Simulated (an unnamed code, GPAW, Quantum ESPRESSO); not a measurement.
# Bands by layer and vacuum level of the (311) face of fcc Al (9-atom slab), part 3 of 3

Aim: the bands that angle-resolved photoemission would see on the (311) face of fcc Al (9-atom slab), and the vacuum level.

unnamed code, Quantum ESPRESSO 7.5 and GPAW 26.7.0; DFT, LDA, plane-wave PAW, default files, scalar-relativistic (the session's first sound run).

So far, work function, upper face (eV): step 3 (relaxation, LDA) 4.48; step 4 (layer-resolved bands, DOS and potential, LDA) 4.47; step 6 (Quantum ESPRESSO: planar potential) 4.48.

## (9) GPAW, plane waves

This step: DFT, LDA, PAW datasets of GPAW, plane waves, scalar-relativistic (GPAW 26.7.0).

GPAW, with its own PAW datasets and plane waves, is a further check on the main run's cell.

The input, run.py:

```python
import json
import numpy as np
from ase import Atoms
from ase.parallel import paropen
from gpaw import GPAW, PW, FermiDirac, Mixer, MixerDif, setup_paths

atoms = Atoms(['Al', 'Al', 'Al', 'Al', 'Al', 'Al', 'Al', 'Al', 'Al'],
              cell=[[2.863507, -0.0, 0.0], [-4.29526, 4.748589, 0.0], [0.0, 0.0, 25.768027]],
              scaled_positions=[[0.640218, 0.760145, 0.683902], [0.455842, 0.303895, 0.642601], [0.274565, 0.84971, 0.591703], [0.090909, 0.393939, 0.547384], [0.909091, 0.939394, 0.5], [0.727273, 0.484848, 0.452616], [0.543617, 0.029078, 0.408297], [0.362339, 0.574893, 0.357399], [0.177964, 0.118643, 0.316098]],
              pbc=(True, True, True))
params = dict(mode=PW(420),
              xc='LDA',
              kpts={'size': (18, 18, 1), 'gamma': True},
              occupations=FermiDirac(0.05),
              nbands=-11,
              maxiter=200,
              txt='gs.txt',
              mixer=Mixer(0.05, 8, 80))
atoms.calc = calc = GPAW(**params)
atoms.get_potential_energy()
ef = calc.get_fermi_level()
nk, ns = len(calc.get_ibz_k_points()), calc.get_number_of_spins()
out = dict(free=atoms.get_potential_energy(force_consistent=True), ef=ef, nel=calc.get_number_of_electrons(), cell=atoms.cell[:], frac=atoms.get_scaled_positions(wrap=False),
           eig=[[calc.get_eigenvalues(k, s) for k in range(nk)] for s in range(ns)], forces=atoms.get_forces(apply_constraint=False))
out['v'] = calc.get_electrostatic_potential().mean(axis=(0, 1))
out['site_potential'] = calc.get_atomic_electrostatic_potentials()
dos = calc.dos(shift_fermi_level=False)
e = ef + np.arange(-30, 12, 0.05)
out['e'], out['dos'] = e - ef, dos.raw_dos(e, width=0.15)
kpts = [[0.5, 0.0, 0.0], [0.464286, 0.0, 0.0], [0.428571, 0.0, 0.0], [0.392857, 0.0, 0.0], ..., [0.45, -0.45, 0.0]]  # list cut here
bands = calc.fixed_density(kpts=kpts, symmetry='off', txt='bands.txt', convergence={'bands': -2})
out['band_e'] = [[bands.get_eigenvalues(k, s) for k in range(len(kpts))] for s in range(ns)]
bands.write('bands.gpw', mode='all')
with paropen('out.json', 'w') as f:
    json.dump(out, f, default=lambda a: a.tolist())
```

Launch:

```sh
> OMP_NUM_THREADS=1 mpirun -n 4 gpaw python run.py > run.log
```

Numbers from this step:

```
free energy               : -35.63 eV
Fermi energy              : 0.4026 eV
work function, upper face : 4.467 eV
work function, lower face : 4.467 eV
DOS at the Fermi level    : 3.66 states/eV/cell
```

A(k,E), total over k along the path and E. Zero: Fermi level.

Values in eV⁻¹, 12 rows by 16 columns, each cell a mean:
```
2.42 1.31 1.62 1.48 1.26 1.80 2.20 2.54 3.22 1.99 2.11 1.90 1.28 1.16 2.77 2.41
2.09 1.96 2.12 1.40 1.40 1.09 1.21 2.60 2.81 2.25 1.24 1.25 1.14 1.71 3.28 2.39
2.28 1.40 1.90 1.87 0.95 1.74 0.90 2.53 3.09 1.81 1.66 1.68 1.22 1.46 2.55 2.47
2.25 1.95 1.68 1.97 2.26 1.56 1.45 2.83 3.47 2.22 1.08 1.47 2.17 2.09 3.05 2.38
1.91 1.73 1.51 1.14 1.32 1.12 1.25 2.67 2.43 1.60 0.63 1.14 1.37 1.28 1.87 2.35
2.55 1.60 1.07 2.07 2.00 1.93 1.59 2.98 3.59 1.11 1.53 1.67 2.10 2.28 1.90 2.53
2.15 2.32 0.94 0.53 2.45 0.98 1.72 2.85 1.29 1.30 0.60 0.75 2.19 1.79 1.30 2.55
2.37 1.20 0.85 1.65 1.65 0.88 0.83 1.43 0.95 0.71 0.91 1.21 1.82 1.80 1.44 2.29
2.27 1.85 1.23 1.00 1.94 1.41 1.33 1.26 0.95 1.60 1.31 1.17 1.94 1.92 1.38 1.47
1.96 1.38 1.36 1.44 0.51 0.89 1.57 1.05 0.47 1.14 0.86 1.01 0.43 0.19 0.62 1.42
0.98 1.98 1.56 1.61 0.61 1.75 0.76 1.03 0.86 1.78 1.52 1.88 0.64 0.99 0.60 0.83
0.13 1.55 1.74 0.33 0.62 0.82 1.14 0.77 0.79 0.67 1.63 0.89 0.61 0.20 0.88 0.60
```
Columns: k along the path (Å⁻¹) from 0 to 5.27 (not evenly spaced); rows upwards: E (eV) from -7.7 to 1.92.

Peaks of A(k,E) at the labelled points: for each region the eleven nearest the zero at most, each over 6 % of that point's highest, and the highest may be left out; weight and spread sum the levels within three half widths or 0.3 eV, so near peaks share levels. Peaks of the spectral function, the first 40 of 144 rows:

| point | weight on | E (eV) | A (1/eV) | weight near the peak | rms spread of levels (eV) |
| --- | --- | --- | --- | --- | --- |
| (½,0) | total | -3.02 | 5.994 | 2 | 0.05 |
| (½,0) | total | -2.96 | 6.019 | 2 | 0.05 |
| (½,0) | total | -2.3 | 9.662 | 3 | 0.047 |
| (½,0) | total | -1.72 | 4.316 | 1 | 0 |
| (½,0) | total | -0.68 | 5.688 | 2 | 0.058 |
| (½,0) | total | -0.6 | 5.813 | 2 | 0.058 |
| (½,0) | total | -0.24 | 7.641 | 2 | 0.024 |
| (½,0) | total | 1.12 | 7.294 | 2 | 0.028 |
| (½,0) | total | 1.6 | 4.528 | 2 | 0.144 |
| (½,0) | total | 1.88 | 4.371 | 2 | 0.144 |
| (½,0) | top | -5.2 | 2.64 | 0.834 | 0.042 |
| (½,0) | top | -3.94 | 2.702 | 0.692 | 0.013 |
| (½,0) | top | -2.94 | 1.51 | 0.448 | 0.048 |
| (½,0) | top | -2.3 | 3.383 | 1.075 | 0.048 |
| (½,0) | top | -1.72 | 1.689 | 0.396 | 0 |
| (½,0) | top | -0.6 | 2.017 | 0.649 | 0.058 |
| (½,0) | top | -0.24 | 2.905 | 0.766 | 0.024 |
| (½,0) | top | 1.12 | 2.504 | 0.684 | 0.028 |
| (½,0) | top | 1.6 | 1.747 | 0.778 | 0.144 |
| (½,0) | top | 1.88 | 1.699 | 0.778 | 0.144 |
| (½,0) | middle | -5.2 | 1.102 | 0.332 | 0.042 |
| (½,0) | middle | -3.94 | 2.432 | 0.617 | 0.013 |
| (½,0) | middle | -3.02 | 3.466 | 1.103 | 0.049 |
| (½,0) | middle | -2.3 | 2.896 | 0.85 | 0.043 |
| (½,0) | middle | -1.72 | 0.938 | 0.209 | 0 |
| (½,0) | middle | -0.7 | 2.178 | 0.702 | 0.057 |
| (½,0) | middle | -0.24 | 1.832 | 0.469 | 0.024 |
| (½,0) | middle | 1.12 | 2.286 | 0.632 | 0.028 |
| (½,0) | middle | 1.6 | 1.032 | 0.443 | 0.144 |
| (½,0) | middle | 1.88 | 0.973 | 0.443 | 0.144 |
| Γ | total | -3.6 | 5.829 | 2 | 0.052 |
| Γ | total | -3.56 | 5.826 | 2 | 0.052 |
| Γ | total | -2.96 | 4.257 | 1 | 0 |
| Γ | total | -2.4 | 4.275 | 1 | 0 |
| Γ | total | -2 | 4.245 | 1 | 0 |
| Γ | total | -0.78 | 7.407 | 2 | 0.025 |
| Γ | total | -0.38 | 4.324 | 1 | 0 |
| Γ | total | 1.12 | 4.146 | 1 | 0 |
| Γ | total | 1.6 | 4.143 | 1 | 0 |
| Γ | top | -4.44 | 1.443 | 0.399 | 0.033 |

The planar mean, electrostatic potential oscillates, so the rows of the table below give means over windows of 1.24 Å about each position, cut where the curve ends. Its maxima inside the range that stand out by 2 % of the span (Å: eV): 8.7: -7.09, 9.9: -4.79, 11.1: -6.40, 12.3: -5.61, 13.5: -5.61, 14.6: -6.40, 15.9: -4.79, 17.1: -7.09. Its minima: 8.2: -8.03, 9.2: -8.48, 10.5: -8.20, 11.6: -8.38, 12.9: -8.18, 14.1: -8.38, 15.3: -8.20, 16.6: -8.48, 17.5: -8.03.

From the Fermi level. Planar mean, electrostatic potential against z; means over each step:

| z (Å) | planar mean, electrostatic potential (eV) |
| --- | --- |
| 0.62 | 4.47 |
| 1.86 | 4.47 |
| 3.10 | 4.47 |
| 4.34 | 4.46 |
| 5.58 | 4.39 |
| 6.82 | 2.91 |
| 8.06 | -5.64 |
| 9.30 | -6.98 |
| 10.54 | -6.88 |
| 11.78 | -7.05 |
| 13.02 | -6.84 |
| 14.26 | -7.22 |
| 15.50 | -6.55 |
| 16.74 | -7.48 |
| 17.98 | -3.81 |
| 19.22 | 3.63 |
| 20.46 | 4.43 |
| 21.70 | 4.46 |
| 22.94 | 4.47 |
| 24.18 | 4.47 |
| 25.42 | 4.47 |

The DOS has structure finer than the step of the table below, so its rows give means over 0.5 eV, whole bins alone (the curve runs from -12.1 to 2 eV). Peaks (eV: height): -4.50: 3.26, -2.20: 4.07, -1.50: 4.04, -0.20: 4.64, 0.50: 4.24, 1.10: 4.70, 1.80: 5.08.

DOS against E, zero at the Fermi level; means over each step:

| E (eV) | DOS (states/eV/cell) |
| --- | --- |
| -11.5 | 0 |
| -11.0 | 0.118 |
| -10.5 | 0.563 |
| -10.0 | 0.874 |
| -9.5 | 1.18 |
| -9.0 | 1.19 |
| -8.5 | 1.64 |
| -8.0 | 1.87 |
| -7.5 | 1.67 |
| -7.0 | 2.09 |
| -6.5 | 2.52 |
| -6.0 | 2.17 |
| -5.5 | 2.45 |
| -5.0 | 2.61 |
| -4.5 | 3.08 |
| -4.0 | 2.80 |
| -3.5 | 3.00 |
| -3.0 | 3.39 |
| -2.5 | 3.61 |
| -2.0 | 3.50 |
| -1.5 | 3.67 |
| -1.0 | 3.56 |
| -0.5 | 4.29 |
| 0.0 | 3.92 |
| 0.5 | 3.99 |
| 1.0 | 4.02 |
| 1.5 | 4.38 |

Levels are drawn here with a half width of 0.08 eV, so heights of A(k,E) don't compare between steps with other widths.

## (10) One cell, several programs

Each program ran the same cell and functional with its own potentials and basis. Levels are from each run's zero of energy.

| quantity | unnamed code | QE | GPAW |
| --- | --- | --- | --- |
| work function, upper face (eV) | 4.47 | 4.48 | 4.47 |
| level at (½,0) (eV) | -0.70 | -0.70 | -0.70 |
| level at (½,0) (eV) | -0.59 | -0.59 | -0.59 |
| level at (½,0) (eV) | -0.26 | -0.26 | -0.26 |
| level at (½,0) (eV) | -0.21 | -0.21 | -0.21 |
| level at Γ (eV) | -0.80 | -0.80 | -0.80 |
| level at Γ (eV) | -0.74 | -0.75 | -0.75 |
| level at Γ (eV) | -0.37 | -0.37 | -0.37 |
| level at Γ (eV) | 1.12 | 1.12 | 1.12 |
| level at (0,½) (eV) | -1.57 | -1.59 | -1.58 |
| level at (0,½) (eV) | -0.80 | -0.80 | -0.80 |
| level at (0,½) (eV) | 1.14 | 1.15 | 1.14 |
| level at (0,½) (eV) | 1.58 | 1.59 | 1.58 |

## (11) GPAW with atomic orbitals

This step: DFT, LDA, PAW datasets of GPAW, numerical atomic orbitals (LCAO), scalar-relativistic (GPAW 26.7.0).

An atomic-orbital basis pays off in large cells; this run shows what it costs in accuracy.

Edit run.py of step 9 so:

```diff
@@ -10,3 +10,3 @@
               pbc=(True, True, True))
-params = dict(mode=PW(420),
+params = dict(mode='lcao',
               xc='LDA',
@@ -17,2 +17,4 @@
               txt='gs.txt',
+              basis='dzp',
+              h=0.2,
               mixer=Mixer(0.05, 8, 80))
@@ -30,3 +32,3 @@
 kpts = [[0.5, 0.0, 0.0], [0.464286, 0.0, 0.0], [0.428571, 0.0, 0.0], [0.392857, 0.0, 0.0], ..., [0.45, -0.45, 0.0]]  # list cut here
-bands = calc.fixed_density(kpts=kpts, symmetry='off', txt='bands.txt', convergence={'bands': -2})
+bands = calc.fixed_density(kpts=kpts, symmetry='off', txt='bands.txt')
 out['band_e'] = [[bands.get_eigenvalues(k, s) for k in range(len(kpts))] for s in range(ns)]
```

The run was cut off at its time limit.

## (12) Summary of results

- work function: 4.47 eV

**Reading.** The Fermi level of the (311) face of fcc Al (9-atom slab) lies 4.47 eV below the vacuum. No level with weight over 0.3 between −3.0 and 3.0 eV at the labelled points has over 36 % of its weight in the top region and under 6 % in the middle, the test used here for a surface state; levels near these limits can still be surface states of a thicker slab. At 21.2 eV the valence spectrum has its highest listed peaks within 10.8 eV at 0.5 eV (Al 3s), 1.6 eV (Al 3s), 2.2 eV (Al 3s), 4.4 eV (Al 3s) and 6.5 eV (Al 3s). At 1486.7 eV the valence spectrum has its highest listed peaks within 12.2 eV at 0.5 eV (Al 3s), 1.6 eV (Al 3s), 2.2 eV (Al 3s), 4.4 eV (Al 3s) and 6.5 eV (Al 3s). The shell named is the one with most of the intensity, cross sections included, not always the one with most states there. In the main run, from 1486.7 eV towards hard X-rays the Al 3s share grows by 11 points, as its cross section falls more slowly with photon energy than those of the shells it gains on. The plane-wave programs agree on the work function, upper face to 0.01 eV. Over the 12 levels in this table, those of QE differ from the unnamed code's by 0.005 eV on average and 0.014 eV at most, matching each to the nearest level within 0.3 eV. Over the 12 levels in this table, those of GPAW differ from the unnamed code's by 0.002 eV on average and 0.004 eV at most, matching each to the nearest level within 0.3 eV. Small or evenly spaced maxima in the DOS and spectra can be ripples of the k-mesh or the slab's few quantum-well levels. The slab's own atoms span 9.5 Å, so bulk bands appear as a few quantum-well levels, and states of the two faces can mix.

[Logs are printed without paths, hosts, clocks, repeated set-up lines and the standing remarks that a program may print on its own settings, such as how far it seeks lower states.]

[Hosts, paths, dates, database ids (printed as entryN), source tags and the programs' standing remarks are cut or masked in the printed files.]

[Maps of the electrostatic potential energy from the unnamed code leave out the sawtooth potential of an applied field or a dipole correction, so their vacuum need not be flat; work functions include it.]
